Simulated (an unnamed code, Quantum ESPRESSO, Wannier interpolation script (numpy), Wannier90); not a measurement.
# FeCo in the unnamed code and in Quantum ESPRESSO with Wannier90, part 2 of 2

The same cell of FeCo goes through two programs. Which numbers are robust?

unnamed code, and Quantum ESPRESSO with Wannier90; PBE, plane waves, spinors with spin–orbit coupling; Wannier interpolation.

So far. Step 4 (Interpolation on dense meshes): On the meshes from coarse to fine the spin Hall component z:xy at 300 K reads 7, -7 and -6 (hbar/e) S/cm. The value is small, and the last step changes it by about 1. Step 5 (Self-consistent run, Quantum ESPRESSO): The run ends ferromagnetic, in the typed pattern.

**8. Wannier90**

Level of this step: PBE plane-wave DFT on spinors with spin-orbit coupling, PseudoDojo norm-conserving fully relativistic potentials; Wannier functions (Wannier90).

The subspace is chosen for smoothness across the zone with the frozen states kept; with no localisation steps the functions are the projections of the trial orbitals on that subspace.

Input file w.win:

```
num_wann = 36
num_bands = 74
exclude_bands = 1-16
dis_win_max = 68.38
dis_froz_max = 21.41
dis_num_iter = 40
dis_conv_tol = 1e-7
dis_mix_ratio = 0.8
num_iter = 0
conv_tol = 1e-6
conv_window = 4
num_print_cycles = 50
guiding_centres = true
spinors = true
spn_formatted = true
write_u_matrices = true
begin projections
f=0.500000,0.500000,0.500000:s;p;d
f=0.000000,0.000000,0.000000:s;p;d
end projections
begin unit_cell_cart
ang
 2.85700000 0.00000000 0.00000000
 0.00000000 2.85700000 0.00000000
 0.00000000 0.00000000 2.85700000
end unit_cell_cart
begin atoms_frac
Fe 0.50000000 0.50000000 0.50000000
Co 0.00000000 0.00000000 0.00000000
end atoms_frac
mp_grid = 5 5 5
begin kpoints
 0.0000000000 0.0000000000 0.0000000000
 0.0000000000 0.0000000000 0.2000000000
 0.0000000000 0.0000000000 0.4000000000
 ... (the rest of the uniform mesh)
end kpoints
```

On the command line:

```sh
$ OMP_NUM_THREADS=1 mpirun -n 4 wannier90.x w > wannier90.out
```

Log:

```text
[excerpt: banners, tables of k-points and intermediate centres left out]
                                    SYSTEM
                                    ------
                              Lattice Vectors (Ang)
                    a_1     2.857000   0.000000   0.000000
                    a_2     0.000000   2.857000   0.000000
                    a_3     0.000000   0.000000   2.857000
                   Unit Cell Volume:      23.32012  (Ang^3)
                        Reciprocal-Space Vectors (Ang^-1)
                    b_1     2.199225   0.000000   0.000000
[...]
 All done: wannier90 exiting
```

Hardware: 4 MPI ranks of Arm Neoverse N1, shared host.

Wannier90's subspace iteration was stopped at its cap, which is common practice; the check of the interpolation is the first test of the model.

This step gave:

```yaml
gauge_invariant_spread: 19.67 Å²
diagonal_spread: 2.21e-6 Å²
off_diagonal_spread: 16.36 Å²
total_spread: 36.03 Å²
```

Interpolated by postw90 (geninterp) along a path through the zone, the model misses the run's bands near the Fermi energy by 7.9 meV r.m.s. (86 meV at most).

**9. Interpolation on dense meshes**

The same sums are made on Wannier90's model.

A script takes Wannier90's subspace and gauge as they are, with no iterations of its own, and reads the exact spin matrices. Pairs of states closer than 0.02 eV are damped in the spin and orbital sums (the key broadening serves the optics alone). Meshes are rounded to multiples of the Wannier mesh, and the results are averaged over the point group, which imposes its zeros and equalities. Vectors are given as (σ_yz, σ_zx, σ_xy). The axis is that of the majority spin, which the programs print as a positive magnetization (up less down electrons); the magnetic moment of electrons points against their spin, so papers that count along it give the other sign.

Input file berry.in:

```
seed = w
model = wannier90
reduce_mesh = true
fermi_energy = 18.41455
temperature = 300
threads = 4
electrons = 17
moments = 0.000 -0.000 2.872  -0.000 0.000 1.821
meshes = 25 25 25  60 60 60  90 90 90
outer_window = 9.12 68.38
frozen_window = 9.12 21.41
broadening = 0.2
plane = -0.5 -0.5 -0.0  1 0 0  0 1 0
plane_points = 61
node_window = 0.2
node_mesh = 14
```

On the command line:

```sh
$ python berry.py berry.in
```

Log:

```text
Wannier interpolation of Berry-phase quantities

 bands 74, functions 36, k-points 125 (5 5 5), neighbours 6
 states in the outer window: 64 to 73; frozen: 20 to 24
 subspace: Omega_I = 19.6682 A^2 [...]; least singular value of the projections 2.53e-01; [...]; share on the trial orbitals 0.9805
 total spread 36.0282 A^2
   n      centre (A)                     spread (A^2)
   1    1.4285    1.4285    1.4285     1.6540
   2    1.4285    1.4285    1.4285     1.6930
   3    1.4285    1.4285    1.4285     1.5873
   4    1.4285    1.4285    1.4285     1.6297
   5    1.4285    1.4285    1.4285     1.5873
   6    1.4285    1.4285    1.4285     1.6297
[...]
sums are averaged over 16 operations of the point group (8 with time reversal)
 Fermi level of the model for 17 electrons at 300 K: 18.4164 eV (+2 meV from the typed one)
 model ready after 28 s

 anomalous Hall conductivity at the Fermi level (S/cm)
   mesh            T = 0: yz          zx          xy    |  T: yz          zx          xy       seconds   points summed
   25   25   25          0.0         0.0      -265.2  |         0.0         0.0      -269.0      25.3     15625
   60   60   60          0.0         0.0      -244.2  |         0.0         0.0      -258.1      38.4     24500
   90   90   90          0.0         0.0      -257.9  |         0.0         0.0      -268.6     105.8     68750
 mesh 25 25 25: spin Hall z:xy x:yz y:zx       0.2     578.6     562.3; orbital    1721.0    1604.9    1651.5; Nernst   0.000   0.000   0.398
 mesh 60 60 60: spin Hall z:xy x:yz y:zx      -7.7     456.2     556.4; orbital    1703.3    1672.0    1635.6; Nernst   0.000   0.000   0.510
 mesh 90 90 90: spin Hall z:xy x:yz y:zx      -6.9     528.1     629.2; orbital    1685.8    1650.8    1609.6; Nernst   0.000   0.000   0.534
 largest part removed by the averaging on the shifted mesh 25 25 25 (noise of model and mesh): ahc 1, shc 60, ohc 92

 at the Fermi level, T = 300 K: states below 17.000, density of states 1.259 /eV a cell
 anomalous Nernst conductivity yz zx xy (A/(m K)):     0.000     0.000     0.534
 plasma energies xx yy zz (eV):    6.324    6.324    6.257
 spin moment of the model (muB):    0.000    0.000    4.612
 orbital moment about the atoms (muB):   0.0000   0.0000   0.1480
 spin Hall conductivity ((hbar/e) S/cm); rows current, columns field
   x         0.0        0.0        0.0
             0.0        0.0      528.1
             0.0     -629.2        0.0
   y         0.0        0.0     -528.1
             0.0        0.0        0.0
           629.2        0.0        0.0
   z         0.0       -6.9        0.0
             6.9        0.0        0.0
             0.0        0.0        0.0
 orbital (atom-centred) Hall conductivity ((hbar/e) S/cm); rows current, columns field
   x         0.0        0.0        0.0
             0.0        0.0     1650.8
             0.0    -1609.6        0.0
   y         0.0        0.0    -1650.8
             0.0        0.0        0.0
          1609.6        0.0        0.0
   z         0.0     1685.8        0.0
         -1685.8        0.0        0.0
             0.0        0.0        0.0
[...]
curvature map on 61 x 61 points: largest |Omega| x y z (A^2)        0.0        0.0       13.2

 touching points of neighbouring bands within 0.2 eV: 11 found (12 s; the search isn't exhaustive)
    k (fractional)              lower band  E-EF (eV)  Chern number
  -0.0113   0.3807   0.0000       19      -0.034 line or unresolved
   0.3807  -0.0113   0.0000       19      -0.034 line or unresolved
  -0.0163  -0.3606   0.0000       19       0.043 line or unresolved
  -0.3606  -0.0163   0.0000       19       0.043 line or unresolved
   0.0000   0.0000   0.4424       20      -0.181 line or unresolved
  -0.0412   0.4400   0.0000       19      -0.189 line or unresolved
   0.4400  -0.0412   0.0000       19      -0.189 line or unresolved
   0.0938   0.4412   0.0000       19      -0.117 line or unresolved
   0.4412   0.0938   0.0000       19      -0.117 line or unresolved
   0.3667  -0.0142   0.0000       19       0.019 line or unresolved
  -0.0142   0.3667   0.0000       19       0.019 line or unresolved

 done after 223 s
```

The job ended after 3.7 min (4 threads; peak memory 0.6 GiB; 13 min of CPU time).

The model follows the run's bands within 1.5 eV of the Fermi energy to 7.9 meV r.m.s. and 86 meV at worst, inside the 50 and 400 meV that were set as limits.

On the meshes from coarse to fine the Hall conductivity along the spin axis at 300 K reads -269, -258 and -269 S/cm. The last step changes it by about 4 %.

On the meshes from coarse to fine the spin Hall component z:xy at 300 K reads 0, -8 and -7 (hbar/e) S/cm. The value is small, and the last step changes it by about 0.8.

**10. The two chains compared**

Potentials: norm-conserving in the unnamed code, norm-conserving in Quantum ESPRESSO (the same PseudoDojo files). Cutoffs 1040 and 1115.7 eV, self-consistent meshes 7×7×7 and 7×7×7, smearing 0.05 and 0.05 eV.

```tsv
quantity	unnamed code	Quantum ESPRESSO
Hall conductivity along the spin axis (S/cm)	-269	-269
Nernst conductivity along the spin axis (A/(m K))	0.5	0.53
spin Hall conductivity ((hbar/e) S/cm)	-6	-7
miss along the path near the Fermi energy, r.m.s. (eV)	0.005361	0.0079
```

The runs together. The anomalous Hall conductivity by shift of the Fermi energy, zero at the neutral filling:

```tsv
shift of the Fermi energy (eV)	unnamed code (S/cm)	Quantum ESPRESSO (S/cm)
-1.50	767	1364
-1.40	-95.3	45.1
-1.35	-115	-70.7
-1.25	-347	-338
-1.20	-482	-471
-1.10	-397	-408
-1.00	-128	-72.5
-0.95	-211	-152
-0.85	-149	42.5
-0.75	-27.4	-21.2
-0.70	-77.4	-80.5
-0.60	-107	-115
-0.55	-98.6	-121
-0.45	-112	-140
-0.35	-99.4	-116
-0.30	-120	-137
-0.20	-220	-220
-0.10	-224	-221
-0.05	-232	-229
0.00	-269	-269
0.05	-293	-297
0.10	-271	-271
0.20	-34.9	-62
0.30	-148	-114
0.35	-435	-320
0.45	-724	-718
0.55	-446	-530
0.60	-312	-495
0.70	-68.7	-449
0.75	-112	-236
0.85	373	324
0.95	266	389
1.00	161	57.9
1.10	278	-40.4
1.20	-214	18.6
1.25	41.9	135
1.35	152	86.5
1.40	306	85.5
1.50	71.4	55.3
```

**11. Size in conductance quanta**

The volume an atom is 11.66 Å³, and its cube root, d = 2.27 Å, serves as a length scale. One conductance quantum over that length gives (e²/h)/d = 3.874×10⁻⁵ S / 2.27×10⁻⁸ cm = 1707 S/cm. The computed -269 S/cm is -0.16 of that. For a sample with a resistivity of 50 μΩ cm (σ = 2×10⁴ S/cm, a value assumed for the example) the Hall angle would be -269/20000 = -1.3 %.

**12. Outcome**

```
Hall conductivity along the spin axis, unnamed          : -269 S/cm
Hall conductivity along the spin axis, Quantum ESPRESSO : -269 S/cm
spin Hall conductivity, unnamed                         : -6 (hbar/e) S/cm
spin Hall conductivity, Quantum ESPRESSO                : -7 (hbar/e) S/cm
```

The Hall conductivities, -269 and -269, differ by 0 % of the larger, which lies inside the last mesh step of the sums (11), so no difference between the programs is shown. At the Fermi energy the spin Hall values are small in both programs, -6 and -7. In doubt for the unnamed code: the spin Hall value (its sign changes between the meshes; on the coarsest mesh the averaging over the point group removed a part that isn't small against it). A shift of the Fermi energy by ±0.1 eV moves the largest component of the unnamed-code model between -293 and -224 S/cm. Leaving out the off-diagonal position elements (the tight-binding limit) moves the Hall vector by 1.5 %. The Nernst value follows the slope of the Hall curve: the Mott formula on that slope gives 0.45 A/(m K) against 0.5 from the full integral. In doubt for Quantum ESPRESSO: the spin Hall value (its sign changes between the meshes; on the coarsest mesh the averaging over the point group removed a part that isn't small against it). Over the scan the two curves (xy) lie furthest apart at a shift of 1.05 eV (785 against 67.1), which is 53 % of the larger curve's peak. Both models are summed by one script on like meshes, so this tests the states and the Wannier functions, not the sum. The spin operators differ too: projected for the unnamed code, exact for Quantum ESPRESSO. postw90, at 0 K, on coarse meshes and at the typed Fermi energy, gives a Hall vector of (0, 0, -213) S/cm on 20×20×20 and a spin Hall component z:xy of -11.9 on 25×25×25; sums at 0 K on such meshes scatter, so these are rough checks. The self-consistent runs give net moments of 4.55 and 4.55 μB a cell. In the results only the spin Hall component with the spin along the moments is given; where spin–orbit splittings are small, it also hangs on the damping of close pairs (0.02 eV here). Only the intrinsic part is computed; wherever there are carriers, scattering adds side-jump and skew parts of either sign. The typed magnetic state was kept; it was not shown to be the lowest, and a real sample may order otherwise.

[Logs and program files are shortened in this print: banners, set-up blocks, solver, clock and traceback lines can be left out without a mark of their own.]

[Logs are printed without paths, hosts, clocks, repeated set-up lines and the standing remarks that a program may print on its own settings, such as how far it seeks lower states.]

[Hosts, paths, dates, database ids (printed as entryN), source tags and the programs' standing remarks are cut or masked in the printed files.]

[Where a cell is said to come from a database of computed structures, the database is the Materials Project.]

[Lattice constants of own cells that a recipe calls measured were typed without a cited source.]

[This study's Quantum ESPRESSO runs used version 7.5.]
